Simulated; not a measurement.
# ε∞ of WS2 (Tungstenite): meshes, functionals and mistakes, part 2 of 2

What does it take to converge ε∞ of WS2 (Tungstenite), and how much does the functional matter?

Linear response on several functionals, plane waves, PAW.

So far. Step 2 (Perturbation theory, PBE, 6×6×2): One over ε∞ averages 0.11, well under the quarter of exact exchange in PBE0, which by this rule of thumb may open the gap too far.

The database entry behind the starting cell differs from later determinations by our own check (an axis about 1.4 % long against later determinations), so it need not match the best structure at ambient conditions.

In doubt: masses and optical values from hybrid runs of this build are listed as unsure (step 13), which bears on optical spectra.

**9. Sum over states, PBE, 6×6×2**

This step: independent-particle optics on PBE, plane waves, PAW.

Contents of input.yaml:

```yaml
crystal:
  lattice:
    - [3.18, 0.0, 0.0]
    - [-1.59, 2.753960784, 0.0]
    - [0.0, 0.0, 12.5]
  atoms:
    - { symbol: W, position: [0.3333333333, 0.6666666667, 0.25] }
    - { symbol: W, position: [0.6666666667, 0.3333333333, 0.75] }
    - { symbol: S, position: [0.3333333333, 0.6666666667, 0.625] }
    - { symbol: S, position: [0.6666666667, 0.3333333333, 0.125] }
    - { symbol: S, position: [0.3333333333, 0.6666666667, 0.875] }
    - { symbol: S, position: [0.6666666667, 0.3333333333, 0.375] }
kpoints:
  mp_grid: { grid: [6, 6, 2] }
hamiltonian:
  xc: pbe
scf:
  occupations: { method: fixed }
  n_extra_bands: 75
output:
  optics: { e_range: [0, 30], de: 0.1, sigma: 0.2 }
```

The run is started by

```sh
$ dft run input.yaml --threads 2 --pin off --max-ram 92160MiB --backend cuda --events-out ev --progress --plain --runs-dir out --devices 1 --max-vram 13GiB  # rebuilt from the run's record
```

Numbers of over 12 decimals in the logs are rounded to 6 here.

The program printed:

```text
[...]
GPUs: using 1 of 1 available (devices: 1).
[...]
GPU FFT provider: cuFFT
GPU libraries: cuBLAS 13.8.2, cuFFT 12.4.0, cuSOLVER 12.3.4
Crystal: 6 atoms, lattice volume = 109.470 Å³
Basis set: ecut = 420 eV, 2129 PW (Γ)
Bands: 101, of which v1, the nominal top of the filled ones, is band 26 counted from 1 (25 counted from 0)
Symmetry: 24 space group operations
[...]
k-points: 14 of 72
[...]
GPU buffer pool allocated for 51840 grid points (all kernels)
[...]
SCF iter   1: F=—  HF=-24382.787119 eV  |F-HF|=—  |Δ(HF+E_count)|=         —  Δρ=5.07e-3  dr2=1.52e-2  ethr=1.77e-3  ⟨swp⟩=4.5  Hψ=5129  notcnv=0  defer=993
[...]
SCF iter   9: F=-24382.796141 eV  HF=-24382.796141 eV  |F-HF|=1.46e-11  |Δ(HF+E_count)|=  2.04e-10  Δρ=5.52e-8  dr2=7.70e-12  ethr=1.00e-12  ⟨swp⟩=13.9  Hψ=11180  notcnv=0
SCF 1 converged in 9 iterations: F = -24382.796141 eV  dr2 = 7.70e-12
[...]
Optics k sum: 0 of 14 k-points
Optics k sum: 1 of 14 k-points
[...]
Optics k sum: 14 of 14 k-points
[...]
SCF converged after 9 iterations
Free energy (F): -24382.796141 eV
[...]
Internal energy: -24382.796141 eV  (E = F + TS)
E sigma→0 (E₀):  -24382.796141 eV
Fermi energy:    11.265006 eV
[...]
--- Band table (eV; the first three rows and the last of 14) ---
  k-point 0: bands = [... 22 lower, 8.9990, 9.6943, 10.1732, 11.2650, 13.5108, 13.5108, 13.5186, 13.5186, ... 71 higher]
  k-point 1: bands = [... 22 lower, 8.9777, 8.9777, 10.9613, 10.9613, 13.5076, 13.5076, 13.5076, 13.5076, ... 71 higher]
  k-point 2: bands = [... 22 lower, 8.9492, 9.7774, 10.0915, 10.4571, 12.8393, 13.2617, 13.3693, 13.4536, ... 71 higher]
  k-point 13: bands = [... 22 lower, 8.2312, 8.2312, 10.6075, 10.6075, 12.4366, 12.4366, 13.9183, 13.9183, ... 71 higher]
```

Elapsed: 22 s, on 1 × NVIDIA H100 80GB HBM3 (shared by 6 runs) with 2 threads of AMD EPYC 7R13 (Zen 3), shared host; peak memory 1.4 GiB; 39 s of CPU time.

This step gave:

```yaml
eps_infinity_without_local_fields_xx_yy_zz: 14.45, 14.45, 8.837
electrons_in_the_f_sum_xx_yy_zz: 45.43, 45.43, 45.60
bands_in_the_explicit_sum_the_static_value_is_completed_to_all_bands: 101
```

The sum gives ε∞ = 14.45 and 8.84 without local fields.

The ε₂ has structure finer than the step of the table below, so its rows give means over 1 eV, whole bins alone (the curve runs from 0 to 30 eV). Peaks (eV: height): xx=yy 2.8: 22.0, 4.6: 15.8; zz 6.1: 19.9, 8.9: 12.4.

Independent particles, no local fields, Gaussian width 0.2 eV. The ε₂ by photon energy; means over each step:

```csv
photon energy (eV),xx=yy,zz
1,0.00923,0
2,5.83,0.111
3,19.5,3.42
4,13.4,4.39
5,13.3,9.74
6,10.1,16.2
7,7.27,7.68
8,4.74,7.75
9,4.13,10.9
10,4.33,7.39
11,4.44,4.40
12,3.40,2.87
13,2.70,1.83
14,2.21,2.22
15,1.49,1.64
16,1.24,0.912
17,0.806,0.547
18,0.590,0.417
19,0.386,0.361
20,0.256,0.267
21,0.213,0.179
22,0.164,0.186
23,0.184,0.139
24,0.169,0.125
25,0.134,0.164
26,0.114,0.144
27,0.114,0.125
28,0.119,0.125
29,0.0975,0.118
```

**10. Sum over states, PBE, 12×12×2**

Edit input.yaml of step 9 so:

```diff
@@ -13,3 +13,3 @@
 kpoints:
-  mp_grid: { grid: [6, 6, 2] }
+  mp_grid: { grid: [12, 12, 2] }
 hamiltonian:
```

The program printed:

```text
[...]
GPUs: using 1 of 1 available (devices: 1).
[...]
GPU FFT provider: cuFFT
GPU libraries: cuBLAS 13.8.2, cuFFT 12.4.0, cuSOLVER 12.3.4
Crystal: 6 atoms, lattice volume = 109.470 Å³
Basis set: ecut = 420 eV, 2129 PW (Γ)
Bands: 101, of which v1, the nominal top of the filled ones, is band 26 counted from 1 (25 counted from 0)
Symmetry: 24 space group operations
[...]
k-points: 38 of 288
[...]
--- Band table (eV; the first three rows and the last of 38) ---
  k-point 0: bands = [... 22 lower, 8.9992, 9.6946, 10.1736, 11.2656, 13.5106, 13.5106, 13.5185, 13.5185, ... 71 higher]
  k-point 1: bands = [... 22 lower, 8.9779, 8.9779, 10.9618, 10.9618, 13.5075, 13.5075, 13.5075, 13.5075, ... 71 higher]
  k-point 2: bands = [... 22 lower, 9.0316, 9.8655, 10.1766, 11.0491, 13.4089, 13.4103, 13.4679, 13.4953, ... 71 higher]
  k-point 37: bands = [... 22 lower, 8.2313, 8.2313, 10.6058, 10.6058, 12.4366, 12.4366, 13.9181, 13.9181, ... 71 higher]
[key lines of the parts left out:]
SCF converged after 10 iterations
Free energy (F): -24382.800076 eV
Fermi energy:    11.265580 eV
```

Run time: 29 s. Hardware: 1 × NVIDIA H100 80GB HBM3 (shared by 6 runs) with 2 threads; peak memory 1.9 GiB.

This step gave:

```yaml
eps_infinity_without_local_fields_xx_yy_zz: 14.45, 14.45, 8.838
electrons_in_the_f_sum_xx_yy_zz: 45.42, 45.42, 45.60
bands_in_the_explicit_sum_the_static_value_is_completed_to_all_bands: 101
```

The sum gives ε∞ = 14.45 and 8.84 without local fields.

The ε₂ has structure finer than the step of the table below, so its rows give means over 1 eV, whole bins alone (the curve runs from 0 to 30 eV). Peaks (eV: height): xx=yy 2.8: 22.0, 4.6: 15.8; zz 6.1: 19.9, 8.9: 12.3.

Independent particles, no local fields, Gaussian width 0.2 eV. Table of ε₂ by photon energy; means over each step:

```csv
photon energy (eV),xx=yy,zz
1,0.00892,0
2,5.82,0.112
3,19.5,3.41
4,13.4,4.40
5,13.3,9.75
6,10.1,16.2
7,7.27,7.68
8,4.73,7.75
9,4.13,10.9
10,4.33,7.39
11,4.44,4.41
12,3.40,2.87
13,2.70,1.83
14,2.21,2.22
15,1.49,1.64
16,1.24,0.912
17,0.806,0.548
18,0.590,0.417
19,0.386,0.361
20,0.256,0.267
21,0.213,0.179
22,0.164,0.186
23,0.185,0.139
24,0.169,0.125
25,0.134,0.164
26,0.114,0.144
27,0.114,0.125
28,0.119,0.125
29,0.0976,0.118
```

**11. Sum over states, PBE, 12×12×4**

Edit input.yaml of step 10 so:

```diff
@@ -13,3 +13,3 @@
 kpoints:
-  mp_grid: { grid: [12, 12, 2] }
+  mp_grid: { grid: [12, 12, 4] }
 hamiltonian:
```

The program printed:

```text
[...]
GPUs: using 1 of 1 available (devices: 1).
[...]
GPU FFT provider: cuFFT
GPU libraries: cuBLAS 13.8.2, cuFFT 12.4.0, cuSOLVER 12.3.4
Crystal: 6 atoms, lattice volume = 109.470 Å³
Basis set: ecut = 420 eV, 2129 PW (Γ)
Bands: 101, of which v1, the nominal top of the filled ones, is band 26 counted from 1 (25 counted from 0)
Symmetry: 24 space group operations
[...]
k-points: 57 of 576
[...]
--- Band table (eV; the first three rows and the last of 57) ---
  k-point 0: bands = [... 22 lower, 8.9991, 9.6946, 10.1736, 11.2656, 13.5106, 13.5106, 13.5185, 13.5185, ... 71 higher]
  k-point 1: bands = [... 22 lower, 8.9929, 9.1821, 10.5657, 11.1920, 13.5090, 13.5090, 13.5121, 13.5121, ... 71 higher]
  k-point 2: bands = [... 22 lower, 8.9779, 8.9779, 10.9618, 10.9618, 13.5075, 13.5075, 13.5075, 13.5075, ... 71 higher]
  k-point 56: bands = [... 22 lower, 8.2313, 8.2313, 10.6058, 10.6058, 12.4366, 12.4366, 13.9181, 13.9181, ... 71 higher]
[key lines of the parts left out:]
SCF converged after 10 iterations
Free energy (F): -24382.800193 eV
Fermi energy:    11.265556 eV
```

Run time: 38 s. Hardware: 1 × NVIDIA H100 80GB HBM3 (shared by 6 runs) with 2 threads; peak memory 2.3 GiB; 66 s of CPU time.

This step gave:

```
ε∞ without local fields (xx, yy, zz)                                   : 14.45, 14.45, 8.838
electrons in the f-sum (xx, yy, zz)                                    : 45.42, 45.42, 45.59
bands in the explicit sum (the static value is completed to all bands) : 101
```

The sum gives ε∞ = 14.45 and 8.84 without local fields.

**12. A faulty input**

This step: dielectric response by perturbation theory, PBE, plane waves, PAW.

Edit input.yaml of step 11 so:

```diff
@@ -13,3 +13,3 @@
 kpoints:
-  mp_grid: { grid: [12, 12, 4] }
+  mp_grid: { grid: [1, 1, 1] }
 hamiltonian:
@@ -18,4 +18,3 @@
   occupations: { method: fixed }
-  n_extra_bands: 75
-output:
-  optics: { e_range: [0, 30], de: 0.1, sigma: 0.2 }
+dielectric:
+  field_mesh: kpoints
```

The program printed:

```text
GPUs: using 1 of 1 available (devices: 1).
[...]
GPU FFT provider: cuFFT
GPU libraries: cuBLAS 13.8.2, cuFFT 12.4.0, cuSOLVER 12.3.4
Crystal: 6 atoms, lattice volume = 109.470 Å³
Basis set: ecut = 420 eV, 2129 PW (Γ), exchange–correlation on 48×48×180 points (8 copies of the dense FFT grid, shifted against one another)
Bands: 32, of which v1, the nominal top of the filled ones, is band 26 counted from 1 (25 counted from 0)
Symmetry: 24 space group operations
k-points: 1
[...]
GPU buffer pool allocated for 51840 grid points (all kernels)
[...]
SCF iter   1: F=—  HF=-24368.669887 eV  |F-HF|=—  |Δ(HF+E_count)|=         —  Δρ=9.80e-2  dr2=2.67e1  ethr=1.77e-3  ⟨swp⟩=5.0  Hψ=130  notcnv=0
[...]
SCF iter  11: F=-24365.301188 eV  HF=-24365.301188 eV  |F-HF|=4.37e-11  |Δ(HF+E_count)|=   1.69e-9  Δρ=1.90e-7  dr2=5.30e-11  ethr=1.00e-12  ⟨swp⟩=5.0  Hψ=106  notcnv=0
SCF 1 converged in 11 iterations: F = -24365.301188 eV  dr2 = 5.30e-11
[...]
SCF converged after 11 iterations
Free energy (F): -24365.301188 eV
[...]
Internal energy: -24365.301188 eV  (E = F + TS)
E sigma→0 (E₀):  -24365.301188 eV
Fermi energy:    12.087849 eV
[...]
--- Band table (eV) ---
  k-point 0: bands = [... 22 lower, 9.5289, 9.9430, 11.0072, 12.0878, 14.0180, 14.0180, 14.0880, 14.0880, ... 2 higher]
[...]
ε∞ (high-frequency dielectric tensor):
        4.095477    -0.000000    -0.000000
       -0.000000     4.095477     0.000000
        0.000000     0.000000     5.206654
  Born effective charges Z* (e; rows j = field, columns β = displacement):
    site 0:
         1.24059    0.00000   -0.00000
        -0.00000    1.24059   -0.00000
         0.00000    0.00000   -1.46311
    site 1:
         1.24059    0.00000   -0.00000
        -0.00000    1.24059   -0.00000
[...]
site 2:
[...]
site 3:
[...]
site 4:
[...]
0.00000    0.00000    0.73155
    site 5:
        -0.62030   -0.00000    0.00000
         0.00000   -0.62030    0.00000
         0.00000   -0.00000    0.73155
  Z* charge neutrality: 7.941e-6 e pre-enforcement
[...]
```

Wall time 5.3 s (1 × NVIDIA H100 80GB HBM3 (shared by 6 runs) with 2 threads); peak memory 0.99 GiB.

The run ended normally, though the input holds a fault or crude settings.

The fault: perturbation theory at the zone centre alone. One point can't sample the zone of a small cell, so density and response are both far off.

**13. Sum over states, HSE06, 6×6×2**

The independent-particle spectrum shows where the oscillator strength lies, before excitons and local fields.

This step: independent-particle optics on HSE06, plane waves, PAW.

Edit input.yaml of step 12 so:

```diff
@@ -13,8 +13,9 @@
 kpoints:
-  mp_grid: { grid: [1, 1, 1] }
+  mp_grid: { grid: [6, 6, 2] }
 hamiltonian:
-  xc: pbe
+  xc: hse06
 scf:
   occupations: { method: fixed }
-dielectric:
-  field_mesh: kpoints
+  n_extra_bands: 40
+output:
+  optics: { e_range: [0, 30], de: 0.1, sigma: 0.2 }
```

The program printed:

```text
[...]
GPUs: using 1 of 1 available (devices: 1).
[...]
davidson cushion auto → on  (no smearing: the cushion is to keep the highest requested band from converging to the state above it; pin scf.eigensolver.cushion to override)
[...]
GPU FFT provider: cuFFT
GPU libraries: cuBLAS 13.8.2, cuFFT 12.4.0, cuSOLVER 12.3.4
Crystal: 6 atoms, lattice volume = 109.470 Å³
Basis set: ecut = 420 eV, 2129 PW (Γ)
[...]
Fermi energy:    10.936853 eV
[...]
--- Band table (eV; the first three rows and the last of 14) ---
  k-point 0: bands = [... 22 lower, 8.4101, 9.0527, 9.7501, 10.9369, 13.8776, 13.8776, 13.8864, 13.8864, ... 36 higher]
  k-point 1: bands = [... 22 lower, 8.3856, 8.3856, 10.5873, 10.5873, 13.8710, 13.8710, 13.8710, 13.8710, ... 36 higher]
  k-point 2: bands = [... 22 lower, 8.2808, 9.1473, 9.6303, 10.0432, 13.1020, 13.5460, 13.7366, 13.7606, ... 36 higher]
  k-point 13: bands = [... 22 lower, 7.4381, 7.4381, 10.2497, 10.2497, 12.5648, 12.5648, 14.3289, 14.3289, ... 36 higher]
[key lines of the parts left out:]
Free energy (F): -24386.871162 eV
```

It took 14 s on 1 × NVIDIA H100 80GB HBM3 (shared by 6 runs) with 2 threads; peak memory 1.5 GiB.

Numbers from this step:

```
ε∞ without local fields (xx, yy, zz)                                   : 12.08, 12.08, 7.288
electrons in the f-sum (xx, yy, zz)                                    : 47.77, 47.77, 47.93
bands in the explicit sum (the static value is completed to all bands) : 66
```

The sum gives ε∞ = 12.08 and 7.29 without local fields.

**14. The values together**

Times are wall times on 1 × NVIDIA H100 80GB HBM3 (shared by 6 runs) with 2 threads of AMD EPYC 7R13 (Zen 3), shared host, good to a factor of about two.

```csv
run,"ε∞, low",middle,high,mean,time
"perturbation theory, PBE, 6×6×2",5.65,13.40,13.40,10.82,9.3 s
"perturbation theory, PBE, 12×12×2",5.64,13.75,13.75,11.04,22 s
"perturbation theory, PBE, 12×12×4",5.66,13.75,13.75,11.05,50 s
"perturbation theory, LDA, 9×9×2 (response on 200 points)",5.92,13.95,13.95,11.27,34 s
"perturbation theory, r2SCAN, 9×9×2 (response on 200 points)",5.40,13.33,13.33,10.68,53 s
"perturbation theory, PBEsol, 9×9×2 (response on 200 points)",5.81,13.87,13.87,11.18,31 s
"perturbation theory, PBE, 9×9×2 (response on 200 points)",5.65,13.77,13.77,11.06,27 s
"sum over states, PBE, 6×6×2",8.84,14.45,14.45,12.58,22 s
"sum over states, PBE, 12×12×2",8.84,14.45,14.45,12.58,29 s
"sum over states, PBE, 12×12×4",8.84,14.45,14.45,12.58,38 s
"perturbation theory, PBE, 1×1×1 (perturbation theory at the zone centre alone)",4.10,4.10,5.21,4.47,5.3 s
"sum over states, HSE06, 6×6×2",7.29,12.08,12.08,10.48,14 s
```

**15. What came out**

```json
{
 "perturbation theory, PBE, 12×12×4": "5.66, 13.75, 13.75",
 "sum over states, PBE, 12×12×4": "8.84, 14.45, 14.45",
 "perturbation theory, LDA, 9×9×2 (response on 200 points)": "5.92, 13.95, 13.95",
 "perturbation theory, r2SCAN, 9×9×2 (response on 200 points)": "5.40, 13.33, 13.33",
 "perturbation theory, PBEsol, 9×9×2 (response on 200 points)": "5.81, 13.87, 13.87",
 "perturbation theory, PBE, 9×9×2 (response on 200 points)": "5.65, 13.77, 13.77",
 "sum over states, HSE06, 6×6×2": "7.29, 12.08, 12.08"
}
```

In words: By perturbation theory the mean goes from 10.82 on 6×6×2 to 11.05 on 12×12×4; the last step moves it by 0.1 %. By sum over states the mean goes from 12.58 on 6×6×2 to 12.58 on 12×12×4; the last step moves it by 0.0 %. The program integrates within each cell of the mesh, so this is no plain sum over the typed points. On 9×9×2 the functionals give 11.27 (LDA), 10.68 (r2SCAN), 11.18 (PBEsol) and 11.06 (PBE). The sum over HSE06 states gives 10.48; its wider gap lowers the response. Faulty inputs that left ε∞ within 3 % of the sound run are not shown: four empty bands in the optics, optics on a mesh far too coarse and cutoff far too low. Perturbation theory holds local fields and the xc kernel, the sum over states neither; ions are clamped in both.

[Paths, hosts, dates, memory and timing lines, banners, echoed tables and standing remarks are left out of the program output.]

[Logs are printed without paths, hosts, clocks, repeated set-up lines and the standing remarks that a program may print on its own settings, such as how far it seeks lower states.]

[Runs of the session that timed out or met a known fault of the program may be left out.]

[Cells called generated may have been cut or substituted from an entry of the Crystallography Open Database or the Materials Project.]

[Hosts, paths, dates, database ids (printed as entryN), source tags and the programs' standing remarks are cut or masked in the printed files.]
